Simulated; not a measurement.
# AlH3 (R-3c): S_H, q = 0, part 2 of 3

How does the lattice of AlH3 (R-3c) respond to S_H at charge 0, and which states lie at the filling edge? The model is a cell of 64 host atoms with 1 H taken out and 1 S put in.

Plane-wave PAW DFT, LDA; relaxation and single points of a defect supercell.

So far: Starting point; Relaxing the atoms, LDA.

### 3. Levels and charges at this geometry

Level of this step: plane-wave PAW DFT, LDA; single point of a neutral defect supercell on the structure relaxed with LDA.

Defect states can disperse in a cell of this size, so the energy is taken again at a 2×2×2 shifted mesh, on the relaxed structure. This run also reports how far each state near the gap is spread, and the spin density at the nuclei.

The sampling is now a 2×2×2 shifted mesh.

Input file q0_M1.point/input.yaml:

```yaml
crystal:
  checkpoint: "../q0_M1.relax.run"
  host: checkpoint
basis:
  ecutwfc: 420
  xc_grid: 2
hamiltonian:
  xc: lda
kpoints:
  mp_grid: { grid: [2, 2, 2], shift: [0.5, 0.5, 0.5] }
magnetization:
  spin_polarized: true
  initial_magnetization: 1
  spin_locking: { lock_magnetization: hard }
scf:
  occupations: { method: fermi_dirac, width: 0.01 }
  max_iter: 100
output:
  forces: true
  eigenvalues: true
  charged_corrections:
    epsilon: [5.15, 5.15, 5.35]
    static_epsilon: [11.67, 11.67, 14.54]
    defect_position: [0.375, 0.55869, 0.69131]
  eigenstates: { localisation: true }
  populations: true
  efg: {}
  band_densities: [{ bands: [v1, v1] }, { bands: [c1, c1] }]
  write_density: true
  write_potential: true
  volumetric_format: npy
checkpoint:
  write: "../q0_M1.point.run"
  compress: false
  write_wavefunctions: false
  write_every: 100000
```

Run with:

```
$ dft run input.yaml --threads 2 --pin off --max-ram 3768MiB --backend cpu --events-out ev --progress --plain --runs-dir out
```

Numbers of over 12 decimals in the logs are rounded to 6 here.

Output:

```text
[...]
crystal.checkpoint: the structure is that of <dir>, a `relax` run, at its step 7: its result, under lda at a charge of 0 e; 64 atoms read, 1 with a starting moment; this run starts in the magnetic order that was found there; [...]
[...]
Crystal: 64 atoms, lattice volume = 497.759 Å³
Basis set: ecut = 420 eV, 9777 PW (Γ), exchange–correlation on 128×128×128 points (8 copies of the dense FFT grid, shifted against one another)
Bands: 115, of which v1, the nominal top of the filled ones, is band 51 counted from 1 (50 counted from 0)
Symmetry: 1 space group operations
[...]
k-points: 4 of 8 (time reversal used)
[...]
Starting moments: Σ|m| = 1 μB on 1 of 64 sites
[...]
SCF iter   1: F=—  HF=-9820.749918 eV  |F-HF|=—  |Δ(HF+E_count)|=         —  Δρ=4.34e-2 (↑4.34e-2 ↓4.31e-2)  dr2=3.14e1  dr2_m=7.17e-2  M=1.000 μB ∫|m|=1.021 μB  β_m=0.30  ethr=3.10e-3  ⟨swp⟩=6.1  Hψ=4490  notcnv=0  defer=230
[...]
SCF iter   9: F=-9809.691860 eV  HF=-9809.691860 eV  |F-HF|=4.84e-10  |Δ(HF+E_count)|=   1.47e-9  Δρ=1.79e-7 (↑1.67e-7 ↓1.79e-7)  dr2=8.88e-10  dr2_m=1.48e-11  M=1.000 μB ∫|m|=1.027 μB  ethr=1.92e-11  ⟨swp⟩=6.0  Hψ=2901  notcnv=0
SCF 1 converged in 9 iterations: F = -9809.691860 eV  dr2 = 8.88e-10
[...]
SCF converged after 9 iterations
[...]
Magnetization: 1.0000 μB (51.0000 up, 50.0000 down)
Absolute magnetization: 1.0262 μB (∫|ρ↑−ρ↓|, with the PAW one-centre terms)
[...]
Per-site moments (μB) at R_I (Å): [(0.000603365, 0.695107), (0.000749914, 0.699139), (0.000460258, 0.695107), [... 61 left out ...]
Free energy (F): -9809.691860 eV
[...]
Internal energy: -9809.691860 eV  (E = F + TS)
E sigma→0 (E₀):  -9809.691860 eV
Fermi energy:    3.115734 (↑ 4.002466, ↓ 3.046771) eV
[...]
--- Forces (eV/Å), atoms counted from 1 ---
  atom   1  Al    -0.00811235     0.05281289    -0.03432043
  atom   2  Al     0.02816761     0.02789098    -0.01167441
  [... 11 atoms left out ...]
  atom  14  H      0.01584358    -0.00698231     0.00369263
  [... 8 atoms left out ...]
  atom  23  H      0.06677332     0.00525020     0.06754757
  [... 1 atom left out ...]
  atom  25  Al     0.04843239    -0.00240279    -0.10327754
  [... 1 atom left out ...]
  atom  27  H     -0.05366240     0.00720708    -0.01328533
  atom  28  S     -0.00630792     0.00963608     0.00015878
  atom  29  H     -0.03782210    -0.05689125    -0.06828623
  [... 2 atoms left out ...]
  atom  32  H      0.05604299     0.03612686     0.00562686
  [... 13 atoms left out ...]
  atom  46  H      0.00101208    -0.01694277    -0.00149176
  [... 9 atoms left out ...]
  atom  56  H      0.01985445     0.04623357     0.01026902
  [... 1 atom left out ...]
  atom  58  Al    -0.01955372    -0.04260681     0.10166954
  [... 6 atoms left out ...]
  max |Σ_I F_I| component: 2.94e-6 eV/Å
--- PAW observables at the nuclei: V_zz in 10²¹ V/m², potentials from the cell's mean, atoms counted from 1 ---
  [... 26 lines on atoms farther from the defect left out ...]
  atom  14  H  V_zz =    +1.001868   η = 0.2215   by run symmetry: allowed
            electrostatic potential = -38.597377 V   contact ρ = 2.759353 e/Å³   contact ρ_s (e/Å³): all electrons +0.228462, valence +0.229332
  [... 16 lines on atoms farther from the defect left out ...]
  atom  23  H  V_zz =    +1.133922   η = 0.2513   by run symmetry: allowed
[...]
atom  25  Al V_zz =    -2.361215   η = 0.2958   by run symmetry: allowed
[...]
atom  27  H  V_zz =    +1.134417   η = 0.2433   by run symmetry: allowed
[...]
atom  28  S  V_zz =   +17.667154   η = 0.2521   by run symmetry: allowed
[...]
atom  29  H  V_zz =    +1.135497   η = 0.2507   by run symmetry: allowed
[...]
atom  32  H  V_zz =    +0.976634   η = 0.2435   by run symmetry: allowed
[...]
atom  46  H  V_zz =    +0.994506   η = 0.2212   by run symmetry: allowed
[...]
atom  56  H  V_zz =    +1.136186   η = 0.2435   by run symmetry: allowed
[...]
atom  58  Al V_zz =    -2.355554   η = 0.2992   by run symmetry: allowed
[...]
--- Band table (eV; the first three rows and the last of 8) ---
[...]
[... further k-points left out ...]
--- Löwdin populations: 64 sites ---
  site symbol       q [e]    m [muB]
     0     Al      2.3560     0.0040
     1     Al      2.3908     0.0063
  [... 11 atoms left out ...]
    13      H      1.1574     0.0728
  [... 8 atoms left out ...]
    22      H      1.1876     0.0040
  [... 1 atom left out ...]
    24     Al      2.3968    -0.0050
  [... 1 atom left out ...]
    26      H      1.1867     0.0016
    27      S      6.1423     0.5915
    28      H      1.1877     0.0039
  [... 2 atoms left out ...]
    31      H      1.1905     0.0106
  [... 13 atoms left out ...]
    45      H      1.1560     0.0751
  [... 9 atoms left out ...]
    55      H      1.1867     0.0016
  [... 1 atom left out ...]
    57     Al      2.3968    -0.0050
  [... 6 atoms left out ...]
  spilling = 0.009385 (of n_electrons = 101.000000)
--- Band densities, each state counted as filled ---
  window                                       electrons  max residual (eV)  cut levels
  bands: [v1, v1]                    1.000000 + 1.000000             1.8e-4           0
  bands: [c1, c1]                    1.000000 + 1.000000             1.7e-4           0
```

Elapsed: 67 s, on 2 threads of Arm Neoverse V2, shared host; peak memory 1.1 GiB; 2.2 min of CPU time.

Under LDA at a 2×2×2 shifted mesh the largest force component on this structure is 0.15 eV/Å, so it isn't at rest in these settings.

From eigenstates.tsv, first k-point; energies on the run's zero. The participation number counts the atoms that a state is spread over, of 64; bands count from 0.

```csv
spin,band,energy (eV),occupation,participation,largest share on,share
down,44,1.462,1.00,46.2,H39,0.04
down,45,1.573,1.00,38.9,H16,0.05
down,46,1.718,1.00,38.4,H4,0.06
down,47,1.786,1.00,45.5,H15,0.04
down,48,2.109,1.00,13.4,S28,0.21
down,49,2.572,1.00,10.7,S28,0.27
down,50,3.346,0.00,5.3,S28,0.40
down,51,5.138,0.00,47.1,Al41,0.04
down,52,5.589,0.00,57.4,H30,0.03
down,53,5.696,0.00,58.1,Al17,0.03
down,54,5.924,0.00,52.9,Al26,0.03
up,45,1.533,1.00,38.7,H53,0.04
up,46,1.680,1.00,38.4,H4,0.06
up,47,1.746,1.00,45.0,H15,0.03
up,48,2.029,1.00,15.3,S28,0.18
up,49,2.472,1.00,12.0,S28,0.25
up,50,2.865,1.00,6.1,S28,0.37
up,51,5.111,0.00,47.0,Al41,0.04
up,52,5.560,0.00,58.0,H30,0.03
up,53,5.668,0.00,57.7,Al17,0.03
up,54,5.904,0.00,53.0,Al26,0.03
up,55,6.460,0.00,51.2,Al9,0.05
```

Under LDA at the first k-point of a 2×2×2 shifted mesh, the highest filled state is spin up, spread over 6 of 64 atoms, and the lowest empty one, 0.48 eV above it, is spin down, spread over 5 of 64 atoms.

Löwdin populations of the atoms near the centre, and their excess over far atoms of the same element, which can also hold differences between inequivalent host sites (the log counts sites from 0):

```csv
atom,distance from the centre (Å),electrons,excess
S28,0.48,6.142,-
Al58,1.98,2.397,0.012
Al25,1.98,2.397,0.012
H46,2.42,1.156,-0.033
H14,2.42,1.157,-0.032
H27,2.43,1.187,-0.003
H56,2.44,1.187,-0.003
H23,2.45,1.188,-0.002
```

The largest moments in the atoms' spheres: S28 0.33, H46 0.07, H14 0.06, H45 0.01, H63 0.01, H64 0.01 μB.

Isotropic hyperfine couplings from the contact spin densities (Fermi contact term with core polarisation, no dipolar part), the largest:

```csv
atom,isotope,distance from the centre (Å),contact spin density (e/Å³),A (MHz)
H46,1H,2.42,0.235,155.5
H14,1H,2.42,0.228,151.3
Al50,27Al,3.27,0.211,36.5
Al9,27Al,3.27,0.206,35.6
Al41,27Al,3.10,0.175,30.3
Al18,27Al,3.09,0.170,29.4
H45,1H,4.29,0.0409,27.1
H63,1H,4.28,0.0405,26.8
H64,1H,3.87,0.0338,22.4
H11,1H,3.86,0.0331,21.9
```

Spin density in the ac plane at fractional y = 0.546, through the centre, with atoms of Al and H and S within 0.45 Å of it.

Values in e/Å³, 13 rows by 16 columns, each cell a mean:
```
0.00 0.00 0.00 0.00 0.00 0.00 0.00 0.00 0.00 0.00 0.00 0.00 0.00 0.00 0.00 0.00
0.01 0.00 0.00 0.02 0.01 0.01 0.01 0.00 0.01 0.01 0.00 0.00 0.00 0.00 0.00 0.00
0.01 0.01 0.00 0.05 0.11 0.03 0.09 0.03 0.00 0.01 0.01 0.00 0.00 0.00 0.00 0.00
0.00 0.01 0.00 0.02 0.12 0.10 0.09 0.12 0.02 0.00 0.01 0.00 0.00 0.00 0.00 0.00
0.00 0.00 0.00 0.00 0.02 0.05 0.02 0.05 0.03 0.00 0.00 0.00 0.00 0.00 0.00 0.00
0.00 0.00 0.00 0.00 0.00 0.00 0.00 0.00 0.01 0.00 0.00 0.00 0.00 0.00 0.00 0.00
0.00 0.00 0.00 0.00 0.00 0.00 0.00 0.00 0.00 0.00 0.00 0.00 0.00 0.00 0.00 0.00
0.00 0.00 0.00 0.00 0.00 0.00 0.00 0.00 0.00 0.00 0.00 0.00 0.00 0.00 0.00 0.00
0.00 0.00 0.00 0.00 0.00 0.00 0.00 0.00 0.00 0.00 0.00 0.00 0.00 0.00 0.00 0.00
0.00 0.00 0.00 0.00 0.00 0.00 0.00 0.00 0.00 0.00 0.00 0.00 0.00 0.00 0.00 0.00
0.00 0.00 0.00 0.00 0.00 0.00 0.00 0.00 0.00 0.00 0.00 0.00 0.00 0.00 0.00 0.00
0.00 0.00 0.00 0.00 0.00 0.00 0.00 0.00 0.00 0.00 0.00 0.00 0.00 0.00 0.00 0.00
0.00 0.00 0.00 0.00 0.00 0.00 0.00 0.00 0.00 0.00 0.00 0.00 0.00 0.00 0.00 0.00
```
Columns run along a (9.2 Å), rows up along c (9.2 Å). Atoms in or near the plane, at fractional coordinates: Al at (0.99, 0.00), H at (0.38, 0.21), Al at (0.00, 0.50), S at (0.38, 0.76), Al at (0.49, 0.00), H at (0.87, 0.21), Al at (0.52, 0.47), H at (0.88, 0.71).

Electrostatic potential energy in the ac plane at fractional y = 0.546, through the centre, with atoms of Al and H and S within 0.45 Å of it. With pseudopotentials it is smooth inside the atoms' cores, unlike the true potential.

Values in eV, 13 rows by 16 columns, each cell a mean:
```
-12  -8   4   7   7   5  -3 -11 -12  -8   4   7   6   3  -4 -11
 -6  -4   3   4   1   2   4   0  -7  -4   4   6   6   6   5   1
  5   3   5   3 -13 -18  -8   4   5   4   6   7   6   3   5   7
  7   6   6   6  -4 -19 -20  -5   6   6   6   7   6  -9 -12   6
  7   8   8   8   6  -1 -10  -4   5   8   8   8   7   3  -7   2
 -3   5   8   8   7   4  -2  -4   1   6   8   7   6   1 -11 -11
-11  -4   6   7   6   2  -6 -14 -11  -2   6   7   6   2  -9  -9
-13  -9   3   6   6   5   1 -10 -13 -11   2   6   6   5   3  -8
  2   1   4   6   6   5   6   4  -3  -4   2   6   5   5   6   5
  7   5   6   7   6  -5  -2   6   6   4   5   7   5  -6  -1   7
  7   8   7   8   7  -2 -14   3   7   7   6   7   7  -3 -13   4
  3   7   8   8   6   2  -6  -4   3   7   8   7   6   1  -7  -5
-10   2   7   8   7   1 -12 -10 -10   2   7   7   5   0 -13  -9
```
Columns run along a (9.2 Å; values clipped at the 3rd and 97th percentile), rows up along c (9.2 Å). Atoms in or near the plane, at fractional coordinates: Al at (0.99, 0.00), H at (0.38, 0.21), Al at (0.00, 0.50), S at (0.38, 0.76), Al at (0.49, 0.00), H at (0.87, 0.21), Al at (0.52, 0.47), H at (0.88, 0.71).

Valence density in the ac plane at fractional y = 0.546, through the centre, with atoms of Al and H and S within 0.45 Å of it. It is the smooth field of the valence electrons, not physical close to the nuclei.

Ten steps, logarithmic in the rise over the least value, from '_' (0.0 e/Å³) to '@' (1.3 e/Å³), each cell a mean:
```
--==++==--::::==++****==----==++==----==**####**++--
====++============++++++======++++==----==********==
++++++====++******++====++++++++++==------==++++++++
++++++++==**##%%%%##**====++++++==------======----==
==++**++==**##@@@@@@%%**==++++**++------++**++==----
--++**++++++##@@@@@@@@%%**==++**++==::--++##%%##==--
::--==++====++%%@@@@@@%%##++====++==::::++##@@@@##==
--..::------==**%%@@@@@@##++--------::::--**%%@@%%++
==::__......::==**##%%%%##**--......::::--==**%%##**
++--..____..::--==**######**==::____::--====++******
++==--::..::--++++++******++==--....::==++**++++++++
--====--::::==********++++++++==--::::==**##****==--
--==++==----==++####**++--==++++==--::--++####**++--
====++++==----==**##****==--==++++==----==++****++==
++++++++==------==++++++++====++++==------====++++++
++**++++------============++++++++==----======----==
==****++------++****==----==++**++==--==++****==----
--++++++==::--++##%%##++--==++****==----**##%%##++--
::--======::::++##@@@@##==--==++**++----++%%@@@@##==
--..::----::::--**%%@@%%**--::--====--::--**%%@@%%++
==::____....::--==**####**==::..::----::--==**####**
++--..____..--====++******++--......::--====++******
++==--..__..--==++++++====++==--::..--==++++++++====
--====--::..::==++**++--::--====--::--==**##**++--::
```
Columns run along a (9.2 Å), rows up along c (9.2 Å). Atoms in or near the plane, at fractional coordinates: Al at (0.99, 0.00), H at (0.38, 0.21), Al at (0.00, 0.50), S at (0.38, 0.76), Al at (0.49, 0.00), H at (0.87, 0.21), Al at (0.52, 0.47), H at (0.88, 0.71).

(Part 2 of 3 ends here.)

[Logs are printed without paths, hosts, clocks, repeated set-up lines and the standing remarks that a program may print on its own settings, such as how far it seeks lower states.]

[Hosts, paths, dates, database ids (printed as entryN), source tags and the programs' standing remarks are cut or masked in the printed files.]

[A defect's name tells the site on which it was built; relaxed atoms can leave that site.]

[For some hosts the program warned that the k-mesh of the response run may be too coarse for force constants and the static dielectric constant; such warnings are not shown here.]
